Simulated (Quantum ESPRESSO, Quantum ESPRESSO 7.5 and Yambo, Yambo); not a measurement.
**Excitons of WO3 (P4/nmm) on ever denser meshes**

Aim: the absorption spectrum of WO3 (P4/nmm) with electron-hole interaction, and what each part of the kernel does.

Method: PBEsol and many-body steps on it, plane waves, in Quantum ESPRESSO 7.5 and Yambo 5.3.0.

The database entry behind the starting cell lists a temperature of 1200 K, so it need not match the best structure at ambient conditions.

### Step 1. The starting structure

Symmetry: P4/nmm, No. 129, tetragonal system. Conventional cell: a = 5.303 Å, b = 5.303 Å, c = 3.935 Å, α = 90.00°, β = 90.00°, γ = 90.00°. W has 6 O at 1.75 to 2.18 Å nearest. O has 2 W at 1.89 Å nearest. O has 2 W at 1.75 to 2.18 Å nearest. Farther neighbours and most contacts between anions are not listed.

Geometry: measured (diffraction); atoms relaxed with PBEsol. The runs that relaxed it are not among those shown. Spin-orbit coupling is left out unless a step names it.

### Step 2. Empty states on the mesh, 2×2×4 mesh, 195 bands

This step: Quantum ESPRESSO 7.5; DFT, PBEsol, plane waves, norm-conserving pseudopotentials.

The sums over transitions need many empty states on a uniform mesh; this step solves for them.

pw.in

```
&control
  calculation = 'nscf'
  prefix = 'x'
  outdir = 'o'
  pseudo_dir = 'pseudo'
/
&system
  ibrav = 0
  nat = 8
  ntyp = 2
  ecutwfc = 72.0
  nbnd = 195
  force_symmorphic = .true.
/
&electrons
  conv_thr = 1e-9
  electron_maxstep = 80
  diago_full_acc = .true.
  diago_thr_init = 5e-6
/
ATOMIC_SPECIES
  W 183.84 W.upf
  O 15.999 O.upf
CELL_PARAMETERS angstrom
  5.3031000000 0.0000000000 0.0000000000
  0.0000000000 5.3031000000 0.0000000000
  0.0000000000 0.0000000000 3.9348000000
ATOMIC_POSITIONS crystal
  W 0.5000000000 0.0000000000 0.9345069665
  W 0.0000000000 0.5000000000 0.0654930335
  O 0.2500000000 0.7500000000 0.0000000000
  O 0.7500000000 0.7500000000 0.0000000000
  O 0.7500000000 0.2500000000 0.0000000000
  O 0.2500000000 0.2500000000 0.0000000000
  O 0.5000000000 0.0000000000 0.4894720583
  O 0.0000000000 0.5000000000 0.5105279417
K_POINTS automatic
  2 2 4 0 0 0
```

Launch:

```
> OMP_NUM_THREADS=1 mpirun -n 4 pw.x -nk 4 -in pw.in > pw.out
```

The log of the run:

```text
Program PWSCF v.7.5 starts

     This program is part of the open-source Quantum ESPRESSO suite
     for quantum simulation of materials; please cite
         "P. Giannozzi et al., J. Phys.:Condens. Matter 21 395502 (2009);
         "P. Giannozzi et al., J. Phys.:Condens. Matter 29 465901 (2017);
         "P. Giannozzi et al., J. Chem. Phys. 152 154105 (2020);
     in publications or presentations arising from this work. More details at

     Atomic positions and unit cell read from directory:
     o/x.save/

     Message from routine setup:
[...]
k = 0.0000 0.0000-0.6739 (  7740 PWs)   bands (ev):

[...]
33.7058  33.7436  34.2085  34.2085  34.2664  34.2784  34.9987  34.9987
     [... 13 further rows ...]
    72.6194  73.6642  73.6731  74.4160  74.5078  74.7484  75.0354  75.0354
    75.1481  75.8320  76.0586

          k = 0.0000-0.5000 0.0000 (  7692 PWs)   bands (ev):

     [... further k-points ...]

     highest occupied, lowest unoccupied level (ev):     6.0193    6.6051

     XML data file, pseudopotentials, collected wavefunctions

=------------------------------------------------------------------------------=
   JOB DONE.
=------------------------------------------------------------------------------=
```

Run time: 66 s. Hardware: 4 MPI ranks of Arm Neoverse V1, shared host; peak memory 0.78 GiB.

This step gave:

```
gap                                                           : 0.5858 eV
k of the valence top                                          : 0, 0, -0.5
k of the conduction bottom                                    : 0, 0, 0
least direct gap                                              : 0.5936 eV
k points computed                                             : 9
lowest point of the top converged band, above the valence top : 69.0174 eV
```

On this mesh the gap is 0.586 eV.

The density comes from a self-consistent run that is not shown.

### Step 3. Conversion and set-up

This step: Yambo 5.3.0; conversion and set-up on PBEsol, plane waves, norm-conserving pseudopotentials.

The states are converted to the many-body program's format and the q mesh is built.

Launch:

```
> (cd o/x.save; p2y > p2y.log; mv SAVE ../..); yambo > setup.log
```

The log of the run:

```text
 Yambo, version 5.3.0

 [02] CORE Variables Setup
 =========================

  [02.01] Unit cells
  ==================

  Cell kind             :  Unknown
  Atoms in the cell     :  W  O
  number of W  atoms    :  2
  number of O  atoms    :   6

  List of atomic masses
  Mass of W     :  183.8400
  Mass of O     :  15.99900

  List of atomic coordinates    : [cc]
  W1       :  5.010703  0.000000  6.948708  order 1
  W2       :  0.000000  5.010703  0.486986  order 2
  O1       :  2.505352  7.516055  0.000000  order 3
  O2       :  7.516055  7.516055  0.000000  order 4
[...]
==========================================

 IBZ Q-points                                      :   9
 BZ  Q-points                                      :  16

 K/Q-points units:
 rlu = crystal or reduced units; cc = cartesian coordinates; iku = interal k-units

 Q [1]          [rlu]:  0.000000  0.000000  0.000000
 Q [2]          [rlu]:  0.000000  0.000000  0.250000
 Q [3]          [rlu]:  0.000000  0.000000 -0.500000
[...]
Q [8]          [rlu]: -0.500000 -0.500000  0.250000
 Q [9]          [rlu]: -0.500000 -0.500000 -0.500000

  [03.01] X indexes
  =================

   [03.01.01] Sigma indexes
   ========================

 [06] Game Over & Game summary
```

### Step 4. Screening and self-energy, 2×2×4 mesh, 195 bands, screening to 122.5 eV

Now the one-shot GW correction: screening in the RPA, then the self-energy of the levels asked for.

This step: G0W0 on PBEsol, plane waves, norm-conserving pseudopotentials.

gw1.in

```
HF_and_locXC
gw0
dyson
ppa
em1d
rim_cut
RandQpts= 1000000
RandGvec= 1 RL
EXXRLvcs= 72 Ry
VXCRLvcs= 288 Ry
Chimod= "HARTREE"
% BndsRnXp
 1 | 195 |
%
NGsBlkXp= 9 Ry
% LongDrXp
 1 | 1 | 1 |
%
% GbndRnge
 1 | 195 |
%
DysSolver= "n"
ExtendOut
PPAPntXp= 27.21138 eV
% QPkrange
 1 | 9 | 22 | 38 |
%
```

Launch:

```
> OMP_NUM_THREADS=1 mpirun -n 4 yambo -F gw1.in -J gw1 -C gw1 > gw1.log
```

The log of the run:

```text
 Yambo, version 5.3.0

 [02] CORE Variables Setup
 =========================

  [... cell, symmetries and grids as in the set-up ...]

  [02.05] Energies & Occupations
  ==============================

  [X] === General ===
  [X] Electronic Temperature                        :  0.000000  0.000000 [eV K]
  [X] Bosonic    Temperature                        :  0.000000  0.000000 [eV K]
  [X] Finite Temperature mode                       : no
  [X] El. density                                   :  0.57836E+24 [cm-3]
[...]
Sx RL components                                 :   7725

   QP @ state[ 1 ] K range                          :   1   9
   QP @ state[ 1 ] b range                          :   22   38
   GF energies kind                                 : Perdew, Burke & Ernzerhof SOL(X)+Perdew, Burke & Ernzerhof SOL(C)
   GF WF`s kind                                     : Perdew, Burke & Ernzerhof SOL(X)+Perdew, Burke & Ernzerhof SOL(C)
   Xs energies kind                                 : Perdew, Burke & Ernzerhof SOL(X)+Perdew, Burke & Ernzerhof SOL(C)
   Xs WF`s kind                                     : Perdew, Burke & Ernzerhof SOL(X)+Perdew, Burke & Ernzerhof SOL(C)

 [11] Game Over & Game summary
```

Numbers from this step:

```
G0W0 gap on the mesh                         : 1.712 eV
starting gap on the mesh                     : 0.5858 eV
k of the valence top                         : 0, 0, -0.5
k of the conduction bottom                   : 0, 0, 0
least direct G0W0 gap on the computed points : 1.721 eV
```

The gap on the mesh goes from 0.59 eV to 1.71 eV, a correction of +1.13 eV.

The gap opens by 1.126 eV; the next steps shift the empty bands rigidly by 1.128 eV.

### Step 5. Excitons

Light makes an electron and a hole together. The Bethe-Salpeter equation adds their screened attraction and their exchange, in a window of bands around the gap.

This step: Bethe-Salpeter equation on PBEsol with a scissors shift, plane waves, norm-conserving pseudopotentials.

bse3.in

```
optics
bss
bse
em1s
dipoles
rim_cut
RandQpts= 1000000
RandGvec= 1 RL
Chimod= "HARTREE"
BSKmod= "SEX"
BSEmod= "resonant"
BSSmod= "d"
BSENGexx= 30 Ry
BSENGBlk= 6 Ry
% BSEQptR
 1 | 1 |
%
% BSEBands
 17 | 40 |
%
% BEnRange
 0 | 7 | eV
%
% BDmRange
 0.1 | 0.1 | eV
%
BEnSteps= 141
% BLongDir
 1 | 0 | 0 |
%
% BndsRnXs
 1 | 107 |
%
NGsBlkXs= 6 Ry
% LongDrXs
 1 | 1 | 1 |
%
% KfnQP_E
 1.128 | 1.0 | 1.0 |
%
WRbsWF
```

Launch:

```
> OMP_NUM_THREADS=1 mpirun -n 4 yambo -F bse3.in -J bse3 -C bse3 > bse3.log
```

The log of the run:

```text
 Yambo, version 5.3.0

 [02] CORE Variables Setup
 =========================

  [... cell, symmetries and grids as in the set-up ...]

  [02.05] Energies & Occupations
  ==============================

  [X] === General ===
  [X] Electronic Temperature                        :  0.000000  0.000000 [eV K]
  [X] Bosonic    Temperature                        :  0.000000  0.000000 [eV K]
  [X] Finite Temperature mode                       : no
  [X] El. density                                   :  0.57836E+24 [cm-3]
  [X] Fermi Level                                   :  6.019309 [eV]

  [X] === Gaps and Widths ===
  [X] Conduction Band Min                           :  0.585794 [eV]
  [X] Valence Band Max                              :  0.000000 [eV]
  [X] Filled Bands                                  :   32
  [X] Empty Bands                                   :   33  195
  [X] Direct Gap                                    :  0.593576 [eV]
  [X] Direct Gap localized at k                     :  1
  [X] Indirect Gap                                  :  0.585794 [eV]
  [X] Indirect Gap between kpts                     :  3  1
  [X] Last valence band width                       :  1.413550 [eV]
  [X] 1st conduction band width                     :  3.319761 [eV]

 [03] Transferred momenta grid and indexing
 ==========================================

 [BZ sampling] Q-grid is User defined and/or read from the database

 IBZ Q-points                                      :   9
 BZ  Q-points                                      :  16

 K/Q-points units:
 rlu = crystal or reduced units; cc = cartesian coordinates; iku = interal k-units

 Q [1]          [rlu]:  0.000000  0.000000  0.000000
 Q [2]          [rlu]:  0.000000  0.000000  0.250000
 Q [3]          [rlu]:  0.000000  0.000000 -0.500000
 Q [4]          [rlu]:  0.000000 -0.500000  0.000000
 Q [5]          [rlu]:  0.000000 -0.500000  0.250000
 Q [6]          [rlu]:  0.000000 -0.500000 -0.500000
 Q [7]          [rlu]: -0.500000 -0.500000  0.000000
 Q [8]          [rlu]: -0.500000 -0.500000  0.250000
 Q [9]          [rlu]: -0.500000 -0.500000 -0.500000

  [03.01] X + BSE indexes
  =======================

   [03.01.01] Sigma indexes
   ========================

 [04] Coloumb potential Random Integration (RIM)
 ===============================================

  [04.01] RIM initialization
  ==========================

  * Diagonal components only detected *

  8 x (sBL volume)        :  0.166085 [a.u.]
  sBZ random points       :  1000000
  Points outside the sBZ  :   7992674
  RL volume               :  0.332170 [a.u.]
  Integrated volume       :  0.332475 [a.u.]

  [04.02] RIM integrals
  =====================

  Gamma point sphere radius             :  0.099707 [a.u.]
  Points outside the sphere             :   799898
  [Int_sBZ(q=0) 1/q^2]*(Vol_sBZ)^(-1/3) =:  7.541583
                                 should be <:  7.795600

  Summary of Coulomb integrals for non-metallic bands |Q|[au] RIM/Bare

  Q [1] 0.100000E-4 0.967415 * Q [2] 0.211251 0.870787
  Q [4] 0.313488 1.110388 * Q [5] 0.378023 1.048820
  Q [3] 0.422502 0.969869 * Q [7] 0.443339 1.078536
  Q [8] 0.491097 1.046251 * Q [6] 0.526101 1.005516
  Q [9] 0.612419 1.013772

 [WARNING] [Xs] User bands 1-107 break level degeneracy

 [05] External/Internal QP corrections
 =====================================

 [QP_apply] Action to be applied: USER defined scissor

  [05.01]  QP corrections report
  ==============================

  [K+QP] === General ===
  [K+QP] Electronic Temperature                     :  0.000000  0.000000 [eV K]
  [K+QP] Bosonic    Temperature                     :  0.000000  0.000000 [eV K]
  [K+QP] Finite Temperature mode                    : no
  [K+QP] El. density                                :  0.57836E+24 [cm-3]
  [K+QP] Fermi Level                                :  0.000000 [eV]

  [K+QP] === Gaps and Widths ===
  [K+QP] Conduction Band Min                        :  1.713794 [eV]
  [K+QP] Valence Band Max                           :  0.000000 [eV]
  [K+QP] Filled Bands                               :   32
  [K+QP] Empty Bands                                :   33  195
  [K+QP] Direct Gap                                 :  1.721576 [eV]
  [K+QP] Direct Gap localized at k                  :  1
  [K+QP] Indirect Gap                               :  1.713794 [eV]
  [K+QP] Indirect Gap between kpts                  :  3  1
  [K+QP] Last valence band width                    :  1.413550 [eV]
  [K+QP] 1st conduction band width                  :  3.319761 [eV]

  [coarse-grid] Minimum Bare Gap        [ev]:  0.585794
  [coarse-grid] Minimum Gap Correction  [ev]:  1.128000

  Eqp @ K [1]
  -74.70809 -74.70690 -39.03598 -39.03185 -39.00910 -39.00910 -38.93277 -38.93277
  -18.41412 -17.61609 -17.58208 -17.42144 -16.34237 -16.34237  -7.24598  -6.94007
  -5.697952 -4.109882 -4.109882 -3.306630 -2.944853 -2.944853 -2.720244 -2.720244
  -2.562282 -1.605598 -1.605598 -1.497949 -1.241279 -1.161473 -1.161473 -0.007782
   1.713794  2.627583  2.627583  6.062061  6.086071  6.086071  6.614956  6.735855
    7.57159   7.83798  11.68674  13.32418  13.32418  13.57069  14.94747  15.12078
[...]
Eqp @ K [2]
[...]
Eqp @ K [3]
[...]
Eqp @ K [4]
[...]
Eqp @ K [5]
[...]
[... 3 further k-points ...]
  Eqp @ K [9]
[...]
11.57165  11.57165  12.46413  12.46413  13.34707  13.34707  13.69851  13.69851
   15.95143  15.95143  16.11523  16.11523  17.72052  17.72052  18.89979  18.89979
   19.52807  19.52807  20.62294  20.62294  23.42743  23.42743  23.83481  23.83481

 [06] Dipoles
 ============

  [06.01] Setup: observables and procedures
  =========================================

  [WARNING] [x,Vnl] slows the Dipoles computation. To neglect it rename the ns.kb_pp file

  [WARNING] [r,Vnl^pseudo] included in position and velocity dipoles.

  [WARNING] In case H contains other non local terms, these are neglected

 [07] Static Dielectric Matrix
 =============================

 [WR./bse3//ndb.em1s]------------------------------------------------------------
  Brillouin Zone Q/K grids (IBZ/BZ)                :   9  16   9  16
  RL vectors                                       :   9341 [WF]
  Coulomb cutoff potential                         : none
  Electronic Temperature                           :  0.000000 [K]
  Bosonic    Temperature                           :  0.000000 [K]
  Static diel. fun.  energies                      : Perdew, Burke & Ernzerhof SOL(X)+Perdew, Burke & Ernzerhof SOL(C)
  wavefunctions                                    : Perdew, Burke & Ernzerhof SOL(X)+Perdew, Burke & Ernzerhof SOL(C)
  Global Gauge                                     : length
  X matrix size                                    :  185
  X band range                                     :    1  107
  X e/h energy range                               : -1.000000 -1.000000 [eV]
  X Time ordering                                  : T
  X Hxc Kernel                                     : HARTREE
  X Drude frequency                                :  0.000000  0.000000
  X poles                                          :  100.0000 [o/o]
  RL vectors in the sum                            :   9341
  [r,Vnl] included                                 : yes
  Field direction                                  :  0.577350E-5  0.577350E-5  0.577350E-5
  BZ energy Double Grid                            : no
  BZ energy DbGd points                            : 0
  BZ Q point size factor                           : -1.000000
  X Optical Averaged directions                    : none

 [08] Bethe Salpeter Equation driver
 ===================================

  [08.01] Bethe Salpeter Equation @q1
  ===================================

   [08.01.01] Transition pre-analysis @q1
   ======================================

   [08.01.02] Transition Groups build-up @q1
   =========================================

   [BSK] Transition groups (total):  18
   [BSK] Size (resonant):  2048
   [BSK]         (total):  2048
   [BSK] N. of matrices :  1

   [08.01.03] Loading Dipoles @q1
   ==============================

   [08.01.04] Independent Particles properties @q1
   ===============================================

   ==========================================================

   [BSE] Exchange components :  2109
   [BSE] Correlation components :   185   653

    [08.01.05.01] Screened interaction header I/O
    =============================================

    [08.01.05.02] Main kernel loop
    ==============================

    [08.01.05.03] Wave-Function Phases
    ==================================

    [BSE] WF phases found       :  33.56481 [o/o]

   [08.01.06] BSE solver(s) @q1
   ============================

   [08.01.07] Diago Solver @q1
   ===========================

 [11] Game Over & Game summary
```

Numbers from this step:

```yaml
transitions_in_the_window: 2048
direct_gap_of_the_transition_levels: 1.722 eV
lowest_state: 1.036 eV
first_strong_exciton_over_a_fiftieth_of_the_strongest_listed: 1.702 eV
binding_of_the_lowest_state_below_the_direct_gap: 0.6851 eV
coulomb_term_of_one_mesh_cell: 0.2721 eV
```

The lowest state lies at 1.036 eV, 0.685 eV under the direct gap.

Lines within 3 meV are set at the lowest of them, and the highest group, which the list may cut short, is left out. Lines of the exciton spectrum (strongest = 100):

| position (eV) | lines merged | strength, relative |
| --- | --- | --- |
| 1.036 | 1 | 0.0 |
| 1.572 | 2 | 0.0 |
| 1.702 | 2 | 3.9 |
| 1.712 | 1 | 0.0 |
| 2.211 | 2 | 100 |
| 2.356 | 2 | 0.3 |
| 2.389 | 2 | 0.0 |
| 2.400 | 1 | 0.0 |
| 2.469 | 2 | 0.0 |
| 2.731 | 2 | 0.0 |
| 2.742 | 2 | 0.0 |
| 2.873 | 2 | 0.0 |
| 2.888 | 1 | 0.0 |
| 2.906 | 1 | 0.0 |

The ε₂ has structure finer than the step of the table below, so its rows give means over 0.2 eV, whole bins alone (the curve runs from 0 to 7 eV). Peaks (eV: height): BSE 2.20: 87.3, 3.60: 15.5, 4.90: 14.8; no electron-hole interaction 2.90: 80.7, 5.30: 17.1.

Field along x; broadening 0.1 eV; transition window only. Limits: finite bands, cutoff and mesh; no spin-orbit coupling; coarse k mesh. The ε₂ by photon energy; means over each step:

```
photon energy (eV)    BSE  no electron-hole interaction
               0.2  0.282                         0.161
               0.4  0.343                         0.185
               0.6  0.427                         0.216
               0.8  0.551                         0.256
               1.0  0.746                         0.309
               1.2   1.08                         0.383
               1.4   1.81                         0.492
               1.6   4.34                         0.671
               1.8   7.28                          1.06
               2.0   19.5                          2.13
               2.2   68.3                          2.40
               2.4   23.4                          4.36
               2.6   6.27                          13.3
               2.8   3.14                          49.5
               3.0   2.62                          42.8
               3.2   2.76                          9.17
               3.4   5.04                          3.98
               3.6   13.0                          3.06
               3.8   12.6                          6.14
               4.0   9.42                          6.93
               4.2   3.38                          8.91
               4.4   3.85                          4.88
               4.6   10.6                          3.71
               4.8   11.5                          2.85
               5.0   11.1                          5.24
               5.2   8.73                          12.3
               5.4   6.07                          15.1
               5.6   4.53                          12.1
               5.8   3.67                          7.54
               6.0   2.34                          5.69
               6.2   1.34                          6.88
               6.4   1.27                          5.58
               6.6   1.69                          3.97
               6.8   2.02                          2.60
```

(Continued in part 2 of 4.)

[Paths, hosts, dates, memory and timing lines, banners, echoed tables and standing remarks are left out of the program output.]

[Logs are printed without paths, hosts, clocks, repeated set-up lines and the standing remarks that a program may print on its own settings, such as how far it seeks lower states.]

[Runs of the session that timed out or met a known fault of the program may be left out.]

[Hosts, paths, dates, database ids (printed as entryN), source tags and the programs' standing remarks are cut or masked in the printed files.]
